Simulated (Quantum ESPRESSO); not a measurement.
Computed results, one entry a study.

```cif
data_mgb2
_symmetry_space_group_name_H-M 'P6/mmm'
_symmetry_Int_Tables_number 191
_cell_length_a 3.0355
_cell_length_b 3.0355
_cell_length_c 3.4628
_cell_angle_alpha 90.000
_cell_angle_beta 90.000
_cell_angle_gamma 120.000
_cell_volume 27.63
loop_
_atom_site_label
_atom_site_type_symbol
_atom_site_symmetry_multiplicity
_atom_site_Wyckoff_symbol
_atom_site_fract_x
_atom_site_fract_y
_atom_site_fract_z
_atom_site_occupancy
Mg1 Mg 1 a 0.00000 0.00000 0.00000 1
B1 B 2 d 0.33333 0.66667 0.50000 1
_calc_subject 'MgB2 (P6/mmm): zone-centre phonons'
_calc_method 'DFT LDA, scalar-relativistic, plane waves, PseudoDojo norm-conserving pseudopotentials'
_calc_program 'Quantum ESPRESSO 7.5'
_calc_settings_of_one_run 'cutoff 84 Ry, 15×15×10 k-mesh, Marzari-Vanderbilt occupations, smearing width 0.02 Ry, response threshold 1.00e-18, q point (0, 0, 0)'
_calc_notes 'Left out of this account: PBE with PseudoDojo NC, since it is gradient-corrected and no frozen-mode check or second program bears its response out; PBEsol with PseudoDojo NC, since it is gradient-corrected and no frozen-mode check or second program bears its response out. What is said of the levels holds for those shown. These are harmonic frequencies at zero temperature: anharmonic shifts and linewidths and thermal expansion are left out. In a metal the frequencies hang on the k mesh and the smearing, most of all near Kohn anomalies.'
_calc_space_group_after_relaxation 'P6/mmm'
_calc_volume_per_atom '9.21 Å³'
_calc_highest_optical_zone_centre_mode_no_lo_to_term '706.8 cm⁻¹'
_calc_lowest_optical_zone_centre_mode '346.1 cm⁻¹'
_calc_imaginary_optical_modes_at_the_zone_centre_no_q_mesh_in_this_session 'none'
```

Measured cost of this study's runs, whether or not they are used above (LDA, MgB2, 3 atoms), on shared hosts:

| program | run | k-mesh | cutoff | hardware | wall time |
| --- | --- | --- | --- | --- | --- |
| Quantum ESPRESSO's pw.x | SCF | 6×6×6 | 84 Ry | 4 MPI ranks of AMD EPYC 9R45 (Zen 5) | 2.5 s |
| Quantum ESPRESSO's pw.x | cell relaxation | 15×15×10 | 101 Ry | 4 MPI ranks of AMD EPYC 9R45 (Zen 5) | 50 s |
| Quantum ESPRESSO's pw.x | SCF | 15×15×10 | 84 Ry | 4 MPI ranks of AMD EPYC 9R45 (Zen 5) | 8.4 s |
| Quantum ESPRESSO's ph.x | phonons by linear response | 15×15×10 | 84 Ry | 4 MPI ranks of AMD EPYC 9R45 (Zen 5) | 2.2 min |
| Quantum ESPRESSO's dynmat.x | zone-centre modes, IR and Raman | 15×15×10 | 84 Ry | 1 thread of AMD EPYC 9R45 (Zen 5) | 0.6 s |

Each time is that of one step. Some steps read the files of earlier runs, which need not all be listed here.

[Host names and launcher messages were left out of these logs when they were recorded.]

[Logs are printed without paths, hosts, clocks, repeated set-up lines and the standing remarks that a program may print on its own settings, such as how far it seeks lower states.]

[Hosts, paths, dates, database ids (printed as entryN), source tags and the programs' standing remarks are cut or masked in the printed files.]
